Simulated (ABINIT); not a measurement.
Entries from a set of simulations; values are calculated unless marked as measured.

### WO3 (Pm-3m): G0W0 with ABINIT, start to end

The structure is cubic, space group Pm-3m (No. 221). The conventional cell has a = 3.806 Å, b = 3.806 Å, c = 3.806 Å, α = 90.00°, β = 90.00°, γ = 90.00°. Nearest to W lie 6 O at 1.90 Å. Nearest to O lie 2 W at 1.90 Å. Farther neighbours and most contacts between anions are not listed.

```xyz
4
Lattice="3.8062 0.0000 0.0000 0.0000 3.8062 0.0000 0.0000 0.0000 3.8062" Properties=species:S:1:pos:R:3 pbc="T T T"
W     0.0000    0.0000    0.0000
O     0.0000    0.0000    1.9031
O     0.0000    1.9031    0.0000
O     1.9031    0.0000    0.0000
```

```yaml
method: RPA screening on PBEsol with spin-orbit coupling, plane waves, norm-conserving pseudopotentials (and 2 further levels or steps)
program: ABINIT 10.8.3
settings_of_one_run: cutoff 36 Ha, PseudoDojo fully relativistic 0.4 standard, norm-conserving, ngkpt (4, 4, 4), nband 86, ecuteps 3.6 Ha, shiftk (0, 0, 0), symchi 1, awtr 1, frequency ppm, 4×4×4 k-mesh
cost: 5 runs, 4.7 min in all on 8 MPI ranks of Arm Neoverse V1, shared host (the runs of this entry)
notes: The program’s warnings: Neglecting <n,k|[Vnl,iqr]|m,k> and nkpt*nsppol () is not a multiple of nproc spkpt (). The cell and positions are those that the Materials Project relaxed with its own functionals (PBE, PBE+U or r2SCAN), kept fixed. Limits: screening head approximate. Only 2 of the mesh’s irreducible points were corrected, so a valley elsewhere could overtake. Bands and cutoff are finite, so the gap is not at the basis limit. The miss can reach some tenths of an eV and take either sign; the mesh is an error of its own. The 4×4×4 mesh is coarse for this cell, which bears on the long-range parts of exchange and screening.
pbesol_gap: 0.35 eV, indirect
g0w0_gap_on_the_mesh: 1.38 eV
gw_settings: 4×4×4 mesh, 86 bands, screening to 98 eV, Godby-Needs plasmon pole
known_limits: not at the basis limit; screening head approximate; coarse k mesh
```

G0W0 moves the gap on the mesh from 0.35 eV to 1.38 eV (+1.03 eV), with Z of 0.75 and 0.81 at the edges. Local fields lower the RPA ε∞ on this mesh from 18.22 to 17.53; a Γ-centred mesh this coarse tends to raise both, most where the direct gap is narrow, while a short band sum lowers them.

[Paths, hosts, dates, memory and timing lines, banners, echoed tables and standing remarks are left out of the program output.]

[Logs are printed without paths, hosts, clocks, repeated set-up lines and the standing remarks that a program may print on its own settings, such as how far it seeks lower states.]

[Runs of the session that timed out or met a known fault of the program may be left out.]

[Hosts, paths, dates, database ids (printed as entryN), source tags and the programs' standing remarks are cut or masked in the printed files.]

[G0W0 gaps are taken among the corrected bands and points alone; a level outside them can change the order at an edge.]

[Where the unnamed code stands beside ABINIT at settings called matched, ABINIT's density can come from a denser mesh and the files from another edition; pairs whose starting gaps differed by over 0.03 eV were left out, so agreement reads better than it is.]
